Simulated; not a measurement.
# LaSe: intrinsic spin Hall effect

Aim: the intrinsic spin Hall conductivity of LaSe and its change with filling.

Method: PBEsol, plane waves, spinors with spin–orbit coupling; Wannier interpolation on the program's states.

**1. Set-up**

The structure is cubic, space group Fm-3m (No. 225). Conventional cell: a = 6.060 Å, b = 6.060 Å, c = 6.060 Å, α = 90.00°, β = 90.00°, γ = 90.00°. La has 6 Se at 3.03 Å nearest. Nearest to Se lie 6 La at 3.03 Å. Farther neighbours and most contacts between anions are not listed.

The cell is taken from the Crystallography Open Database. 

**2. SCF on spinors**

A spin Hall current needs spin–orbit coupling here, so the states are spinors from the start. The run fixes the density and the energy scale for the windows of the Wannier step. A path through the zone is solved too, as a test for the model.

input.yaml reads:

```yaml
crystal:
  lattice:
    - [0.0, 3.03, 3.03]
    - [3.03, 0.0, 3.03]
    - [3.03, 3.03, 0.0]
  atoms:
    - { symbol: La, position: [0.0, 0.0, 0.0] }
    - { symbol: Se, position: [0.5, 0.5, 0.5] }
kpoints:
  mp_grid: { grid: [6, 6, 6] }
  band_path:
    path:
      - [0.0, 0.0, 0.0]
      - [0.5, 0.0, 0.5]
      - [0.625, 0.25, 0.625]
      - [0.375, 0.375, 0.75]
      - [0.0, 0.0, 0.0]
      - [0.5, 0.5, 0.5]
    npoints: 15
scf:
  occupations: { method: fermi_dirac, width: 0.05 }
  n_extra_bands: 27
  max_iter: 120
hamiltonian:
  xc: pbesol
magnetization:
  noncollinear: true
  spin_orbit: true
output:
  write_bands: true
  eigenvalues: true
checkpoint:
  write: ck
```

On the command line:

```
$ dft run input.yaml --threads 2 --pin off --max-ram 5120MiB --backend cpu --events-out ev --progress --plain --runs-dir out
```

Numbers of over 12 decimals in the logs are rounded to 6 here.

The log of the run:

```text
scf.n_extra_bands = 27 over 27 filled bands (N_el = 27.0): the run solves 54 bands
Engine: dft, x86_64-unknown-linux-gnu
Pseudopotentials: kind: paw_fr
Pseudopotential: La, paw_fr, valence charge 11, recommended cutoff 420 eV (normal), La.paw#standard-fr
Pseudopotential: Se, paw_fr, valence charge 16, recommended cutoff 420 eV (normal), Se.paw#standard-fr
Functional definition: PBEsol
  exchange = pbesol_x
  correlation = pbesol_c
non-collinear run that drives no moment, with spin-orbit: no starting moment large enough to seed its density (crystal.atoms[].spin), no starting occupations that ask for one, no magnetisation constraint and no magnetic field, so the semilocal B_xc is pinned to zero
Crystal: 2 atoms, lattice volume = 55.636 Å³
Basis set: ecut = 420 eV, 1067 PW (Γ)
Bands: 54, of which v1, the nominal top of the filled ones, is band 27 counted from 1 (26 counted from 0)
Symmetry: 48 space group operations + 48 with time reversal
Magnetic group: BNS 225.117 (UNI 1619), of the structure as read, at distance tolerance 3.8e-5 Å
k-points: 16 of 216
Projection manifold: j_resolved (fully-relativistic pseudo-atomic orbitals)
Non-local potential: La, projectors of the file, l = 0: 3, l = 1: 4, l = 2: 4, l = 3: 6
Non-local potential: Se, projectors of the file, l = 0: 2, l = 1: 4, l = 2: 6, l = 3: 2
PAW form: soft (Blöchl's): semilocal exchange-correlation on the pseudo side does not see the compensation charge
PAW frozen core: La, regenerated for the run's functional, and the local potential with it (the file was generated under x = pbe(κ = 0.804, μ = 0.219515), c = pbe(β = 0.066725))
PAW frozen core: Se, regenerated for the run's functional, and the local potential with it (the file was generated under x = pbe(κ = 0.804, μ = 0.219515), c = pbe(β = 0.066725))
PAW one-centre angular grid: La, 590 points (default); XC on 64 Gauss nodes
PAW one-centre angular grid: Se, 590 points (default); XC on 96 Gauss nodes
Initial density: superposition of atomic densities (chi_scale 0.1, normalization cell, long waves kept (reshape's long-wave potential 0.00 eV rms))
Initial wavefunctions: pseudopotential atomic-orbital guess
Functional: x = pbesol(κ = 0.804, μ = 0.123457), c = pbesol(β = 0.046)
SCF iter   1: F=—  HF=-11596.204883 eV  |F-HF|=—  |Δ(HF+E_count)|=         —  Δρ=6.34e-2  dr2=4.65e0  dr2_m=0.00e0 (ungated)  ethr=3.10e-3  |M|=0.00e0 ∫|m|=0.00e0 μB  |m|>n=0.0e0 m-floor=0.0e0 τ_xc=0.0e0  β_m=0.30  ⟨swp⟩=6.1  Hψ=1960  notcnv=0  defer=34
preconditioner: auto → none  [insulator: Δε(μ)=0.189 eV  Ē_g=12.410 eV  σ=0.050 eV  W_gap=0.62  n_scr=14 (ndim 8)  ℏωp=19.3 eV  f_vac=0.000  D(μ)=1.64/eV (n_scr^D=14)  ε∞_Penn≈3.4]
SCF iter   2: F=—  HF=-11595.045848 eV  |F-HF|=—  |Δ(HF+E_count)|=    1.16e0  Δρ=2.49e-2  dr2=2.18e-1  dr2_m=0.00e0 (ungated)  ethr=3.10e-3  |M|=0.00e0 ∫|m|=0.00e0 μB  |m|>n=0.0e0 m-floor=0.0e0 τ_xc=0.0e0  β_m=0.30  ⟨swp⟩=3.1  Hψ=957  notcnv=0  defer=90
preconditioner: auto → Kerker (q_TF=auto, 2.419 Å⁻¹)  [metal: Δε(μ)=0.046 eV  Ē_g=13.399 eV  σ=0.050 eV  W_gap=0.23  n_scr=14 (ndim 8)  ℏωp=19.3 eV  f_vac=0.000  D(μ)=0.76/eV (n_scr^D=0)]
spin=Noncollinear: Kerker preconditioning applied to the charge; magnetization (m_x, m_y, m_z) channels mix plain (no charge-response kernel on spin).
SCF iter   3: F=—  HF=-11594.995492 eV  |F-HF|=—  |Δ(HF+E_count)|=   5.04e-2  Δρ=1.89e-2  dr2=1.27e-1  dr2_m=0.00e0 (ungated)  ethr=8.09e-4  |M|=0.00e0 ∫|m|=0.00e0 μB  |m|>n=0.0e0 m-floor=0.0e0 τ_xc=0.0e0  β_m=0.65  ⟨swp⟩=2.0  Hψ=568  notcnv=0  defer=158
SCF iter   4: F=—  HF=-11594.930571 eV  |F-HF|=—  |Δ(HF+E_count)|=   6.49e-2  Δρ=3.91e-3  dr2=1.03e-2  dr2_m=0.00e0 (ungated)  ethr=4.71e-4  |M|=0.00e0 ∫|m|=0.00e0 μB  |m|>n=0.0e0 m-floor=0.0e0 τ_xc=0.0e0  β_m=0.66  ⟨swp⟩=3.6  Hψ=756  notcnv=0  defer=160
SCF iter   5: F=—  HF=-11594.927839 eV  |F-HF|=—  |Δ(HF+E_count)|=   2.73e-3  Δρ=1.75e-3  dr2=2.04e-3  dr2_m=0.00e0 (ungated)  ethr=3.80e-5  |M|=0.00e0 ∫|m|=0.00e0 μB  |m|>n=0.0e0 m-floor=0.0e0 τ_xc=0.0e0  β_m=0.83  ⟨swp⟩=3.1  Hψ=728  notcnv=0  defer=146
SCF iter   6: F=—  HF=-11594.927541 eV  |F-HF|=—  |Δ(HF+E_count)|=   2.98e-4  Δρ=9.05e-4  dr2=6.55e-4  dr2_m=0.00e0 (ungated)  ethr=7.57e-6  |M|=0.00e0 ∫|m|=0.00e0 μB  |m|>n=0.0e0 m-floor=0.0e0 τ_xc=0.0e0  β_m=0.92  ⟨swp⟩=2.1  Hψ=640  notcnv=0  defer=146
SCF iter   7: F=—  HF=-11594.927368 eV  |F-HF|=—  |Δ(HF+E_count)|=   1.73e-4  Δρ=2.42e-4  dr2=4.64e-5  dr2_m=0.00e0 (ungated)  ethr=2.43e-6  |M|=0.00e0 ∫|m|=0.00e0 μB  |m|>n=0.0e0 m-floor=0.0e0 τ_xc=0.0e0  β_m=0.96  ⟨swp⟩=2.7  Hψ=607  notcnv=0  defer=146
SCF iter   8: F=—  HF=-11594.927360 eV  |F-HF|=—  |Δ(HF+E_count)|=   8.12e-6  Δρ=3.74e-5  dr2=1.12e-6  dr2_m=0.00e0 (ungated)  ethr=1.72e-7  |M|=0.00e0 ∫|m|=0.00e0 μB  |m|>n=0.0e0 m-floor=0.0e0 τ_xc=0.0e0  β_m=0.98  ⟨swp⟩=2.6  Hψ=570  notcnv=0  defer=146
SCF iter   9: F=-11594.927360 eV  HF=-11594.927360 eV  |F-HF|=2.46e-8  |Δ(HF+E_count)|=   1.44e-7  Δρ=6.45e-6  dr2=3.59e-8  dr2_m=0.00e0 (ungated)  ethr=3.70e-10  |M|=0.00e0 ∫|m|=0.00e0 μB  |m|>n=0.0e0 m-floor=0.0e0 τ_xc=0.0e0  ⟨swp⟩=7.4  Hψ=2012  notcnv=0
SCF 1 converged in 9 iterations: F = -11594.927360 eV  dr2 = 3.59e-8
  greatest PAW one-centre occupation: 0.999 electrons in one spin orbital (limit 2), on the Se atom at site 1 (counted from 0), in its partial waves of l = 2
NSCF: frozen V_eff on 76 k-points
SCF converged after 9 iterations
Magnetization: |M| = 0.0000 μB,  M = (+0.0000, +0.0000, +0.0000) μB
Absolute magnetization: 0.0000 μB (∫|m|)
  site 0: m = (+0.0000, +0.0000, +0.0000) μB, |m| = 0.0000 μB  (R = 1.25 Å)
  site 1: m = (+0.0000, +0.0000, +0.0000) μB, |m| = 0.0000 μB  (R = 1.25 Å)
Free energy (F): -11594.927360 eV
Harris-Foulkes:  -11594.927360 eV  (|F-HF|=2.46e-8)
Internal energy: -11594.919788 eV  (E = F + TS)
E sigma→0 (E₀):  -11594.923574 eV
Entropy (-TS):   -0.007571 eV (-3.786 meV/atom)
Fermi energy:    12.121692 eV
--- Per-component energies (eV) ---
  E_band       = -380.992536
  E_kinetic    = 312.405486
  E_local      = -2814.457564  (includes V_loc(G=0)·N_el)
  E_nonlocal   = -494.759393
  E_hartree    = 1355.454341
  E_xc         = -242.716343
  E_vxc        = -246.766413  (∫ρ·V_xc dr)
  E_paw        = -7202.689293  (= ΣΔE_a)
  E_vpaw       = 151.679201  (= ΣTr[D̂ρ^β])
  E_aug_tail   = -0.000627  (compensation charges beyond the density's cutoff)
  E_ewald      = -2509.338985
  E_core_change = 1.182589  (= ΣΔE_core)
  E_smearing   = -0.007571  (= −TS)
  E_closure    = -0.000000  (closes the sum)
  Σ components = -11594.927360   (vs F -11594.927360, Δ=0.00e0)
--- Band table (eV; the first three rows and the last of 16) ---
  k-point 0: bands = [... 23 lower, 9.2663, 9.2663, 9.2663, 12.1110, 12.1110, 12.1110, 12.1110, 12.2018, ... 23 higher]
  k-point 1: bands = [... 23 lower, 8.5449, 8.7118, 8.7118, 12.1063, 12.1063, 12.4740, 12.4740, 12.5182, ... 23 higher]
  k-point 2: bands = [... 23 lower, 7.7882, 7.9564, 7.9564, 12.4984, 12.4984, 13.1260, 13.1260, 13.1593, ... 23 higher]
  k-point 15: bands = [... 23 lower, 8.3016, 8.5166, 8.5166, 11.5233, 11.5233, 13.1600, 13.1600, 13.4510, ... 23 higher]
```

Wall time 12 s (2 threads of Intel Xeon Platinum 8375C at 2.90GHz (Ice Lake), shared host); peak memory 0.64 GiB.

Read from the output:

| Property | Result |
| --- | --- |
| Fermi energy | 12.12 eV |

The electronic bands at the labelled points (eV, zero at the Fermi level; # counts the bands kept):

```
          point     #7     #8     #9    #10   #11   #12   #13   #14
              Γ  -0.01  -0.01  -0.01  -0.01  0.08  0.08  0.94  0.94
0.47 of the way  -1.08  -1.08   1.07   1.07  1.11  1.11  1.26  1.26
              X  -1.88  -1.88   1.31   1.31  1.33  1.33  1.57  1.57
0.47 of the way  -1.50  -1.50   1.28   1.28  1.31  1.31  1.55  1.55
              U  -0.55  -0.55   1.18   1.18  1.26  1.26  1.49  1.49
0.47 of the way   0.36   0.36   0.54   0.54  1.31  1.31  1.49  1.49
              K  -0.55  -0.55   1.18   1.18  1.26  1.26  1.49  1.49
0.53 of the way   0.10   0.10   0.56   0.56  1.15  1.15  1.21  1.21
              Γ  -0.01  -0.01  -0.01  -0.01  0.08  0.08  0.94  0.94
0.53 of the way   0.15   0.15   0.77   0.77  0.81  0.81  1.44  1.44
              L   0.86   0.86   1.20   1.20  1.23  1.23  1.55  1.55
```

The run, held to time reversal, converged; its Fermi energy lies at 12.12 eV on this program's zero.

**3. The Wannier set**

Hall sums need up to millions of k-points, far too many to solve directly. Wannier functions carry the Hamiltonian from a coarse mesh to any point. States in the frozen window are kept exactly on the mesh, and the wide outer window gives the s and p orbitals states to project on.

Trial orbitals: La 6s, La 5d, La 4f, Se 4s and Se 4p (34 spinor functions). The windows are counted from the Fermi energy of the run before: outer to 12.2 eV above it, frozen to 1.9 eV.

input.yaml, the sections that differ from step 2:

```yaml
kpoints:
  mp_grid: { grid: [6, 6, 6] }
checkpoint:
  read: ck
output:
  wannier:
    kmesh: [4, 4, 4]
    projections:
      - { species: La, l: s, shell: 6 }
      - { species: La, l: d, shell: 5 }
      - { species: La, l: f, shell: 4 }
      - { species: Se, l: s, shell: 4 }
      - { species: Se, l: p, shell: 4 }
    seedname: w
    disentanglement: { window: [-2.23, 24.27], frozen_window: [-2.23, 14.01] }
# crystal, scf, hamiltonian, magnetization: as in step 2
```

The log of the run:

```text
La: projections on atomic orbitals take those of the free atom [Kr 4d10] 4f0 5s2 5p6 5d1 6s2, of charge +0.00 (hamiltonian.pseudopotentials.projection_atoms); the dataset's partial waves leave at most 8.5e-6 of an orbital's norm unspanned inside its sphere
[...]
Crystal: 2 atoms, lattice volume = 55.636 Å³
Basis set: ecut = 420 eV, 1067 PW (Γ)
Bands: 54, of which v1, the nominal top of the filled ones, is band 27 counted from 1 (26 counted from 0)
Symmetry: 48 space group operations + 48 with time reversal
[...]
k-points: 16 of 216
Projection manifold: j_resolved (fully-relativistic pseudo-atomic orbitals)
[...]
Stability of the state it starts from, as read at its close in the noncollinear treatment: not read negative (Ritz values of 1 − χ₀K, real part plus size of imaginary part, from 1.0 to 1.1, by its mixing steps under the symmetry group of the SCF that read it)
[...]
iter 1 solved again at ethr=3.42e-7 eV; its pass at ethr=3.10e-3 eV (dr2=9.23e-5 eV) is discarded
SCF iter   1: F=—  HF=-11594.927360 eV  |F-HF|=—  |Δ(HF+E_count)|=         —  Δρ=6.49e-6  dr2=3.57e-8  dr2_m=0.00e0 (ungated)  ethr=3.42e-7  |M|=0.00e0 ∫|m|=0.00e0 μB  |m|>n=0.0e0 m-floor=0.0e0 τ_xc=0.0e0  β_m=0.30  ⟨swp⟩=3.6  Hψ=3167  notcnv=0
eigensolver tolerance schedule: the retry pair's looser diagonalisation over-reported the residual by 2581.53 of it (diagonalisation noise at 0.40 of the residual, at the tolerance the schedule requests for it); recorded, not acted on — ethr = c·dr2/N_el stays at c = 1.0e-1
[...]
SCF iter   2: F=-11594.927360 eV  HF=-11594.927360 eV  |F-HF|=8.96e-9  |Δ(HF+E_count)|=   6.88e-8  Δρ=4.57e-6  dr2=1.84e-8  dr2_m=0.00e0 (ungated)  ethr=1.32e-10  |M|=0.00e0 ∫|m|=0.00e0 μB  |m|>n=0.0e0 m-floor=0.0e0 τ_xc=0.0e0  ⟨swp⟩=5.6  Hψ=1205  notcnv=0
SCF 1 converged in 2 iterations: F = -11594.927360 eV  dr2 = 1.84e-8
[...]
NSCF: frozen V_eff on 11 k-points
the Wannier pass solved 11 of the 64 points of its mesh, and has the states at the others by symmetry: states obtained by the crystal's operations at points that were solved too leave a residual of 4.08e-13 eV (read by the count's bands and the next), within 6.67e-6 eV
[...]
SCF converged after 2 iterations
Magnetization: |M| = 0.0000 μB,  M = (+0.0000, +0.0000, +0.0000) μB
Absolute magnetization: 0.0000 μB (∫|m|)
  site 0: m = (+0.0000, +0.0000, +0.0000) μB, |m| = 0.0000 μB  (R = 1.25 Å)
  site 1: m = (+0.0000, +0.0000, +0.0000) μB, |m| = 0.0000 μB  (R = 1.25 Å)
Free energy (F): -11594.927360 eV
[...]
Internal energy: -11594.919789 eV  (E = F + TS)
E sigma→0 (E₀):  -11594.923574 eV
Entropy (-TS):   -0.007571 eV (-3.786 meV/atom)
Fermi energy:    12.121714 eV
[...]
--- Band table (eV; the first three rows and the last of 16) ---
  k-point 0: bands = [... 23 lower, 9.2663, 9.2663, 9.2663, 12.1110, 12.1110, 12.1110, 12.1110, 12.2018, ... 23 higher]
  k-point 1: bands = [... 23 lower, 8.5449, 8.7118, 8.7118, 12.1063, 12.1063, 12.4740, 12.4740, 12.5182, ... 23 higher]
  k-point 2: bands = [... 23 lower, 7.7881, 7.9564, 7.9564, 12.4985, 12.4985, 13.1260, 13.1260, 13.1594, ... 23 higher]
  k-point 15: bands = [... 23 lower, 8.3016, 8.5166, 8.5166, 11.5233, 11.5233, 13.1600, 13.1600, 13.4511, ... 23 higher]
```

Wall time 10 s (2 threads); peak memory 0.74 GiB.

The run wrote the overlaps, projections and energies for the next step.

**4. What came out**

```json
{
 "Hall conductivities": "none obtained"
}
```

**Reading.** No Hall value is taken from this chain: it ended before the sums over the zone.

[Logs and program files are shortened in this print: banners, set-up blocks, solver, clock and traceback lines can be left out without a mark of their own.]

[Logs are printed without paths, hosts, clocks, repeated set-up lines and the standing remarks that a program may print on its own settings, such as how far it seeks lower states.]

[Hosts, paths, dates, database ids (printed as entryN), source tags and the programs' standing remarks are cut or masked in the printed files.]

[Where a cell is said to come from a database of computed structures, the database is the Materials Project.]

[Lattice constants of own cells that a recipe calls measured were typed without a cited source.]
